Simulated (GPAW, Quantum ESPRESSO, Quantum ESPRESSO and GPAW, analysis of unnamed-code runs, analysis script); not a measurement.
**Do two programs agree on Al_i in AlH3 (R-3c)? (Quantum ESPRESSO and GPAW)**

How far apart do two plane-wave programs put the levels and formation energies of Al_i in AlH3 (R-3c)? Both take a cell of 64 host atoms with 1 Al put in.

Calculated with Quantum ESPRESSO and GPAW; two programs on one cell.

## Step 1: Set-up

The cell holds 65 atoms: 17 Al and 48 H. Its edges and angles: a = 9.315 Å, b = 9.315 Å, c = 9.315 Å, α = 55.6°, β = 55.6°, γ = 55.6°. It derives from AlH3 (space group R-3c). Nearest the centre at fractional (0.460, 0.107, 0.255): Al65 at 0.00 Å, H5 at 1.47 Å, H54 at 1.47 Å, H4 at 1.55 Å, H7 at 1.61 Å, Al1 at 1.64 Å, Al42 at 2.08 Å, H40 at 2.39 Å.

Structure file:

```
CELL_PARAMETERS angstrom
4.34408 2.50806 7.84861
-4.34408 2.50806 7.84861
0.00000 -5.01612 7.84861
ATOMIC_POSITIONS crystal
Al 0.25000 0.25000 0.25000
Al 0.00000 0.00000 0.00000
H 0.20133 0.37500 0.04867
H 0.37500 0.04867 0.20133
H 0.45133 0.29867 0.12500
H 0.12500 0.45133 0.29867
H 0.29867 0.12500 0.45133
H 0.04867 0.20133 0.37500
Al 0.25000 0.25000 0.75000
Al 0.00000 0.00000 0.50000
H 0.20133 0.37500 0.54867
H 0.37500 0.04867 0.70133
H 0.45133 0.29867 0.62500
H 0.12500 0.45133 0.79867
H 0.29867 0.12500 0.95133
H 0.04867 0.20133 0.87500
Al 0.25000 0.75000 0.25000
Al 0.00000 0.50000 0.00000
H 0.20133 0.87500 0.04867
H 0.37500 0.54867 0.20133
H 0.45133 0.79867 0.12500
H 0.12500 0.95133 0.29867
H 0.29867 0.62500 0.45133
H 0.04867 0.70133 0.37500
Al 0.25000 0.75000 0.75000
Al 0.00000 0.50000 0.50000
H 0.20133 0.87500 0.54867
H 0.37500 0.54867 0.70133
H 0.45133 0.79867 0.62500
H 0.12500 0.95133 0.79867
H 0.29867 0.62500 0.95133
H 0.04867 0.70133 0.87500
Al 0.75000 0.25000 0.25000
Al 0.50000 0.00000 0.00000
H 0.70133 0.37500 0.04867
H 0.87500 0.04867 0.20133
H 0.95133 0.29867 0.12500
H 0.62500 0.45133 0.29867
H 0.79867 0.12500 0.45133
H 0.54867 0.20133 0.37500
Al 0.75000 0.25000 0.75000
Al 0.50000 0.00000 0.50000
H 0.70133 0.37500 0.54867
H 0.87500 0.04867 0.70133
H 0.95133 0.29867 0.62500
H 0.62500 0.45133 0.79867
H 0.79867 0.12500 0.95133
H 0.54867 0.20133 0.87500
Al 0.75000 0.75000 0.25000
Al 0.50000 0.50000 0.00000
H 0.70133 0.87500 0.04867
H 0.87500 0.54867 0.20133
H 0.95133 0.79867 0.12500
H 0.62500 0.95133 0.29867
H 0.79867 0.62500 0.45133
H 0.54867 0.70133 0.37500
Al 0.75000 0.75000 0.75000
Al 0.50000 0.50000 0.50000
H 0.70133 0.87500 0.54867
H 0.87500 0.54867 0.70133
H 0.95133 0.79867 0.62500
H 0.62500 0.95133 0.79867
H 0.79867 0.62500 0.95133
H 0.54867 0.70133 0.87500
Al 0.45951 0.10722 0.25492
```

Known beforehand: the electronic dielectric constant, (5.00, 5.00, 5.21) along x, y and z, and the static one, (11.75, 11.75, 14.61) along x, y and z, from a response run on this crystal (DFPT, PBEsol, ph.x of Quantum ESPRESSO) at that run's own cell.

The cell's shortest repeat is 8.7 Å.

## Step 2: Quantum ESPRESSO: the charge states

Each charge needs its own total energy at its own relaxed structure. The first state starts from small random displacements of the atoms near the defect, and the others from the structure of a charge already relaxed. A uniform background keeps charged cells neutral.

Method: Quantum ESPRESSO plane-wave DFT, PBEsol, GBRV 1.5 PBEsol potentials. One state in full; the table below says how the others differ.

Contents of pw.in:

```
&CONTROL
  calculation = 'relax'
  prefix = 'pwscf'
  outdir = './tmp'
  pseudo_dir = './pseudo'
  tprnfor = .true.
  disk_io = 'low'
  nstep = 70
  forc_conv_thr = 0.00097
  etot_conv_thr = 0.0001
/
&SYSTEM
  ibrav = 0
  nat = 65
  ntyp = 2
  ecutwfc = 40
  ecutrho = 324
  nbnd = 53
  occupations = 'fixed'
  tot_charge = 1
  nosym = .true.
/
&ELECTRONS
  conv_thr = 6d-08
  electron_maxstep = 100
  mixing_beta = 0.5
/
&IONS
  ion_dynamics = 'bfgs'
/
ATOMIC_SPECIES
Al    26.9815 al_pbesol_v1.uspp.F.UPF
H      1.0080 h_pbesol_v1.4.uspp.F.UPF
CELL_PARAMETERS angstrom
   4.3440843242    2.5080583060    7.8486105122
  -4.3440843242    2.5080583060    7.8486105122
   0.0000000000   -5.0161164122    7.8486105112
ATOMIC_POSITIONS crystal
Al     0.2470876659    0.2476014434    0.2569616695
Al     0.0000000000    0.0000000000    0.0000000000
[... 1 atom line left out ...]
H      0.3760236938    0.0481216615    0.1957527827
H      0.4483027203    0.3026231367    0.1202540620
[... 1 atom line left out ...]
H      0.3036606463    0.1191202828    0.4501714276
[... 32 atom lines left out ...]
H      0.5546949035    0.1961061293    0.3755556821
[... 1 atom line left out ...]
Al     0.4944312157    0.0002770632    0.5058895384
[... 4 atom lines left out ...]
H      0.8020628252    0.1251517145    0.9538782555
H      0.5424913178    0.2054631714    0.8742247812
Al     0.7436086490    0.7512390448    0.2548737660
[... 1 atom line left out ...]
H      0.6944261011    0.8784344112    0.0505441744
[... 2 atom lines left out ...]
H      0.6222204391    0.9582736626    0.2958702577
[... 10 atom lines left out ...]
Al     0.4584608117    0.1063025533    0.2508314862
K_POINTS crystal
1
0.25 0.25 0.25 1.0
```

Contents of pp_potential.in:

```
&INPUTPP
  prefix = 'pwscf'
  outdir = './tmp'
  filplot = 'potential.dat'
  plot_num = 11
/
&PLOT
  nfile = 1
  filepp(1) = 'potential.dat'
  iflag = 3
  output_format = 6
  fileout = 'potential.cube'
/
```

The run is started by

```bash
$ OMP_NUM_THREADS=1 mpirun -n 4 pw.x -in pw.in > pw.out
$ OMP_NUM_THREADS=1 mpirun -n 4 pp.x -in pp_potential.in > pp_potential.out
```

What it wrote:

```text
[shortened: banners, details of potentials and solvers, and blank lines are left out]
     bravais-lattice index     =            0
     lattice parameter (alat)  =      17.6021  a.u.
     unit-cell volume          =    3462.3941 (a.u.)^3
     number of atoms/cell      =           65
     number of atomic types    =            2
     number of electrons       =        98.00
     number of Kohn-Sham states=           53
     kinetic-energy cutoff     =      40.0000  Ry
     charge density cutoff     =     324.0000  Ry
     scf convergence threshold =      6.0E-08
     mixing beta               =       0.5000
     number of iterations used =            8  plain     mixing
     energy convergence thresh.=      1.0E-04
     force convergence thresh. =      9.7E-04
     Exchange-correlation= SLA  PW   PSX  PSC
                           (   1   4  10   8   0   0   0)
     nstep                     =           70
     crystal axes: (cart. coord. in units of alat)
               a(1) = (   0.466373   0.269260   0.842612 )
[...]
new trust radius        =       0.5000000000 bohr
[...]
ATOMIC_POSITIONS (crystal)
Al               0.2130597228        0.2708437396        0.2567620804
[...]
Self-consistent Calculation
[...]
k = 0.0000-0.0000 0.2967 ( 14823 PWs)   bands (ev):
    -7.3433  -6.2799  -5.4326  -5.0009  -4.9652  -4.8575  -4.7969  -4.7745
[...]
highest occupied, lowest unoccupied level (ev):     4.5813    5.0484
!    total energy              =    -168.53822985 Ry
[...]
convergence has been achieved in   6 iterations
     Forces acting on atoms (cartesian axes, Ry/au):
     atom    1 type  1   force =     0.00067056    0.00060433   -0.00000170
[...]
Total force =     0.003410     Total SCF correction =     0.000017
[...]
bfgs converged in  51 scf cycles and  50 bfgs steps
[...]
End of BFGS Geometry Optimization
     Final energy             =    -168.5382298513 Ry
[...]
ATOMIC_POSITIONS (crystal)
Al               0.2140332415        0.2601510748        0.2718960956
[...]
JOB DONE.
```

Run time: 8.8 min. Hardware: 4 MPI ranks of Arm Neoverse V1, shared host; peak memory 1.1 GiB.

The runs, on 4 MPI ranks of Arm Neoverse V1, shared host:

| charge | moment held (μB) | k-points | occupations | outcome | force calls | largest force component (eV/Å) | time |
| --- | --- | --- | --- | --- | --- | --- | --- |
| +1 | no spin | one point at (¼, ¼, ¼) | fixed | converged | 51 | 0.017 | 8.8 min |
| +1 | no spin | 2×2×2 shifted by half a step | fixed | converged | 1 | 0.11 | 34 s |
| +3 | no spin | one point at (¼, ¼, ¼) | fixed | converged | 24 | 0.015 | 3.5 min |
| +3 | no spin | 2×2×2 shifted by half a step | fixed | converged | 1 | 0.075 | 34 s |
| +2 | 1 | one point at (¼, ¼, ¼) | fixed | converged | 17 | 0.020 | 5.4 min |
| +2 | 1 | 2×2×2 shifted by half a step | fixed | converged | 1 | 0.068 | 81 s |
| 0 | 1 | one point at (¼, ¼, ¼) | fixed | converged | 13 | 0.022 | 4.3 min |
| 0 | 1 | 2×2×2 shifted by half a step | fixed | converged | 1 | 0.088 | 92 s |

## Step 3: GPAW: the charge states

Each charge needs its own total energy at its own relaxed structure. GPAW starts from the structures that Quantum ESPRESSO relaxed in the same cell. A uniform background keeps charged cells neutral.

Method: GPAW plane-wave PAW DFT, PBEsol. One state in full; the table below says how the others differ.

Contents of run.py:

```python
import numpy as np
from ase.io import read, write
from ase.parallel import parprint, world
from gpaw import GPAW, PW
from gpaw import setup_paths
from ase.optimize import BFGS

setup_paths.insert(0, '.')
atoms = read('POSCAR')
calc = GPAW(mode=PW(550),
            xc='PBEsol',
            kpts=[[0.25, 0.25, 0.25]],
            charge=1,
            occupations={'name': 'fermi-dirac', 'width': 0.001},
            nbands=57,
            convergence={'density': 1e-05, 'forces': 0.001},
            maxiter=150,
            symmetry='off',
            txt='gpaw.txt')
atoms.calc = calc
opt = BFGS(atoms, trajectory='relax.traj', logfile='-')
done = opt.run(fmax=0.025, steps=80)
parprint('Converged:', done)
energy = atoms.get_potential_energy()
forces = atoms.get_forces()
parprint(f'Energy: {energy:.6f} eV, largest force {np.linalg.norm(forces, axis=1).max():.4f} eV/A')
calc.write('gs.gpw')
write('final.xyz', atoms)
for s in range(calc.get_number_of_spins()):
    parprint('Levels (eV), spin', s, calc.get_eigenvalues(kpt=0, spin=s)[-16:].round(3))
field = calc.get_electrostatic_potential()
if world.rank == 0:
    np.save('potential.npy', field)
field = calc.get_pseudo_density()
if world.rank == 0:
    np.save('density.npy', field)
```

Contents of POSCAR:

```
Al H  Al H  Al H  Al H  Al H  Al H  Al H  Al H  Al
 1.0000000000000000
     4.3440843242390308    2.5080583060399326    7.8486105121096168
    -4.3440843242390308    2.5080583060399388    7.8486105121096168
     0.0000000000000000   -5.0161164121917476    7.8486105112058651
 Al  H   Al  H   Al  H   Al  H   Al  H   Al  H   Al  H   Al  H   Al 
   2   6   2   6   2   6   2   6   2   6   2   6   2   6   2   6   1
Direct
  0.2140332414900583  0.2601510748382502  0.2718960956140152
  0.0108163231461750 -0.0069533445285701  0.0101480185937988
  0.1990601231334193  0.3749466347209657  0.0546372024400738
  0.3705143128774156  0.0618843347267415  0.1977858451075464
  0.4534199152190800  0.2955455128430167  0.1295704501425587
[... 1 atom line left out ...]
  0.2970383124379065  0.1322791138155017  0.4509005043590574
[... 32 atom lines left out ...]
  0.5473166110371801  0.2029119958666355  0.3797718250438954
[... 1 atom line left out ...]
  0.4899126136288172  0.0073165814929344  0.5157177114102562
[... 4 atom lines left out ...]
  0.7931588445399498  0.1266582967688658  0.9589704750842046
  0.5597349381310907  0.1941273241832820  0.8758199455501646
[... 2 atom lines left out ...]
  0.6926823646950451  0.8729894337142750  0.0647240787599244
[... 2 atom lines left out ...]
  0.6235651618734059  0.9559388212647246  0.2988693508950400
[... 10 atom lines left out ...]
  0.5850112364883889  0.0872043992876839  0.0903259590969837
```

The run is started by

```bash
$ gpaw-setup -f PBEsol Al H
$ OMP_NUM_THREADS=1 mpirun -n 4 gpaw python run.py > stdout
```

What it wrote:

```text
[shortened: banners, details of potentials and solvers, and blank lines are left out]
Input parameters:
  mode=PW(ecut=550.0),
  charge=1,
  convergence={'density': 1e-05, 'forces': 0.001},
  kpts=KPoints(kpts=array([[0.25, 0.25, 0.25]])),
  maxiter=150,
  nbands=57,
  occupations=Occupations(name='fermi-dirac', width=0.001),
  symmetry=Symmetry(point_group=False, time_reversal=False),
  xc=XC(name='PBEsol')
Atoms  # Å, Bohr magnetons
|    | symbol |         x |         y |         z |    initial magnetic moments |
|  0 |     Al | -0.200340 | -0.174581 |  5.855695 | ( 0.0000,  0.0000,  0.0000) |
[...]
Unit cell  # Å
| periodic |         x |         y |        z |  lengths |    angles |
|      yes |  4.344084 |  2.508058 | 7.848611 | 9.314618 | 55.598204 |
|      yes | -4.344084 |  2.508058 | 7.848611 | 9.314618 | 55.598204 |
|      yes |  0.000000 | -5.016116 | 7.848611 | 9.314618 | 55.598204 |
Number of symmetries: 1
[...]
Fermi level: 4.333
[...]
| band index |      eig [eV] | occ [0-2] |
|          0 |        -7.825 |     2.000 |
[...]
Gap: 0.456 eV
[...]
Forces  # eV/Ang
|        x |        y |        z |
|  0.02874 |  0.02300 |  0.00092 |  # Al   0
[...]
SCF iterations
|iter     | |      energy | eigst |  dens |force |
[...]
Converged in 8 steps
[...]
Energy contributions relative to reference atoms: (reference = -112619.903171)
Energy contributions:
  Kinetic:         229.921538
  Coulomb:        -223.615751
  Zero:             -0.164837
  External:          0.000000
  Xc:             -238.864518
  Entropy:          -0.000000
[...]
Free energy:    -232.723568
  Extrapolated:   -232.723568
[...]
Fermi level: 4.333
[...]
| band index |      eig [eV] | occ [0-2] |
|          0 |        -7.818 |     2.000 |
[...]
Gap: 0.454 eV
[...]
Forces  # eV/Ang
|        x |        y |        z |
| -0.00405 | -0.00454 |  0.00077 |  # Al   0
[key lines of the parts left out:]
dipole moment: (-26.266171, -16.551522, 24.692796)  # |e|*Ang
```

The runs, on 4 MPI ranks of Arm Neoverse V1, shared host:

| charge | moment held (μB) | k-points | occupations | outcome | force calls | largest force component (eV/Å) |
| --- | --- | --- | --- | --- | --- | --- |
| +1 | no spin | one point at (¼, ¼, ¼) | 0.001 eV wide | converged | 6 | 0.019 |
| +1 | no spin | 2×2×2 shifted by half a step | 0.001 eV wide | converged | 1 | 0.13 |
| +3 | no spin | one point at (¼, ¼, ¼) | 0.001 eV wide | converged | 1 | 0.022 |
| +3 | no spin | 2×2×2 shifted by half a step | 0.001 eV wide | converged | 1 | 0.082 |
| +2 | 1 | one point at (¼, ¼, ¼) | 0.001 eV wide | converged | 5 | 0.018 |
| +2 | 1 | 2×2×2 shifted by half a step | 0.001 eV wide | converged | 1 | 0.048 |
| 0 | 1 | one point at (¼, ¼, ¼) | 0.001 eV wide | converged | 3 | 0.024 |
| 0 | 1 | 2×2×2 shifted by half a step | 0.001 eV wide | converged | 1 | 0.15 |

## Step 4: Corrections

A charged cell interacts with its periodic copies and the background. The energy of a point charge, screened by the host's static dielectric constant, removes the leading part. The potential at far atoms (Gaussian weight of 0.7 Å), less the host's and less the model's, gives a shift, which enters times the charge. Each program has its own host run, band edges and elemental references.

Quantum ESPRESSO, by state, in eV:

| charge | moment (μB) | energy over the host, electrons at the valence top | point-charge term | shift at far sites | its spread | correction |
| --- | --- | --- | --- | --- | --- | --- |
| +1 | 0 | -90.398 | 0.206 | 0.258 | 0.189 | 0.464 |
| +3 | 0 | -97.094 | 1.851 | 0.165 | 0.208 | 2.345 |
| +2 | 1 | -93.778 | 0.823 | 0.208 | 0.198 | 1.239 |
| 0 | 1 | -86.484 | 0.000 | 0.341 | 0.156 | 0.000 |

GPAW, by state, in eV:

| charge | moment (μB) | energy over the host, electrons at the valence top | point-charge term | shift at far sites | its spread | correction |
| --- | --- | --- | --- | --- | --- | --- |
| +1 | 0 | -3.739 | 0.206 | 0.234 | 0.192 | 0.440 |
| +3 | 0 | -10.447 | 1.851 | 0.124 | 0.214 | 2.222 |
| +2 | 1 | -7.125 | 0.823 | 0.182 | 0.204 | 1.186 |
| 0 | 1 | 0.036 | 0.000 | 0.314 | 0.156 | 0.000 |

## Step 5: Side by side

Gap and levels in eV, each from its own valence top; in brackets without the correction:

| program | gap | (+3/+2) | (+2/+1) | (+1/0) |
| --- | --- | --- | --- | --- |
| Quantum ESPRESSO | 2.307 | 2.211 (3.316) | 2.605 (3.379) | 3.450 (3.914) |
| GPAW | 2.353 | 2.287 (3.322) | 2.641 (3.386) | 3.334 (3.774) |

Formation energies in eV, Fermi level at the valence top, the exchanged atoms taken from or given to their elements:

| charge | Quantum ESPRESSO | GPAW | difference |
| --- | --- | --- | --- |
| +3 | -4.070 | -4.131 | -0.061 |
| +2 | -1.859 | -1.844 | 0.015 |
| +1 | 0.745 | 0.796 | 0.051 |
| 0 | 4.196 | 4.130 | -0.066 |

## Step 6: Summary of results

```json
{
 "difference in the gap": "0.046 eV",
 "largest difference in a level": "0.116 eV",
 "largest difference in a formation energy": "0.066 eV"
}
```

**Reading.** The corrected levels differ by at most 0.116 eV, at (+1/0), the gaps by 0.046 eV and the formation energies by 0.066 eV. Quantum ESPRESSO gives (+3/+2) at 2.21 eV from the valence top, in doubt (see the remarks), in a gap of 2.31 eV (charges 0 to +3 were run). GPAW gives (+3/+2) at 2.29 eV from the valence top, in doubt (see the remarks), in a gap of 2.35 eV (charges 0 to +3 were run). From the first structures the second relaxations gained at most 0.003 eV. The remarks that follow take the numbers of Quantum ESPRESSO. Of the steps between neighbouring charges, (+2/+1) (2.60 eV) and (+1/0) (3.45 eV) lie outside the gap. Where such a step puts a carrier into a host band, it costs more at these k-points than at the band edge (no band-filling term is applied), and its value means little; where the carrier stays bound, the too small gap or a large relaxation puts the step outside. (+3/+2) stands at 2.21 eV corrected and at 2.98 eV with the shift of the neutral cell alone; the second value is within 0.25 eV of a band edge or past it. The correction assumes a bound carrier. (+3/+2) lies within 0.15 eV of a band edge, inside the error of the method. At charge +2 the farther half of the atoms holds 41 % of the site moments, so the unpaired carrier is spread over the cell. At charge 0, +1 and +2 the highest filled level, taken at these k-points, reaches the height of the host's conduction bottom or passes it, so a bound state there is at best a resonance with the band. The largest move off an ideal site is 1.3 Å at charge +3 and 1.4 Å at +1; each charge was relaxed from one start, so a lower structure may have been missed. The added atom ends up to 1.3 Å from its starting site, where the model charge stands; other sites weren't tried, so a charge may sit in a place that isn't its lowest. The potential shift scatters over the far sites; times the charge that is up to 0.62 eV, a measure of how far the corrections hold. At the relaxations' single k-point the defect-free supercell missed the unit cell's energy by 0.02 eV an atom, so the energies were taken again on a 2×2×2 mesh, where forces reach 0.11 eV/Å: the structures are not quite minima there. Under Al-rich conditions the lowest formation energy of the charges run is negative for Fermi levels from 0.00 to 1.36 eV. Under H-rich conditions the lowest formation energy of the charges run is negative for Fermi levels from 0.00 to 1.30 eV. Where the chemical potentials rest on the H2 molecule, as in the limit rich in that element, it is taken at 0 K, with no correction of the binding and no zero-point energy. Core time for the states listed: 1.7 h with Quantum ESPRESSO, the first from displaced ideal sites and the others chained to it, on shared hosts. Agreement tests the programs, not the model: both share the functional, the cell, the sampling and the correction. Limits: periodic copies of the defect are only 8.7 Å apart; PBEsol makes the gap too small and tends to spread out bound carriers; force components of up to 0.15 eV/Å remain in a run at the final settings.

[Logs are printed without paths, hosts, clocks, repeated set-up lines and the standing remarks that a program may print on its own settings, such as how far it seeks lower states.]

[Hosts, paths, dates, database ids (printed as entryN), source tags and the programs' standing remarks are cut or masked in the printed files.]

[Where a table of states has a column of steps, it counts the stored structures, which are thinned; the runs took as many ionic steps or more.]

[For some hosts the program warned that the k-mesh of the response run may be too coarse for force constants and the static dielectric constant; such warnings are not shown here.]

[This study's Quantum ESPRESSO runs used version 7.5.]
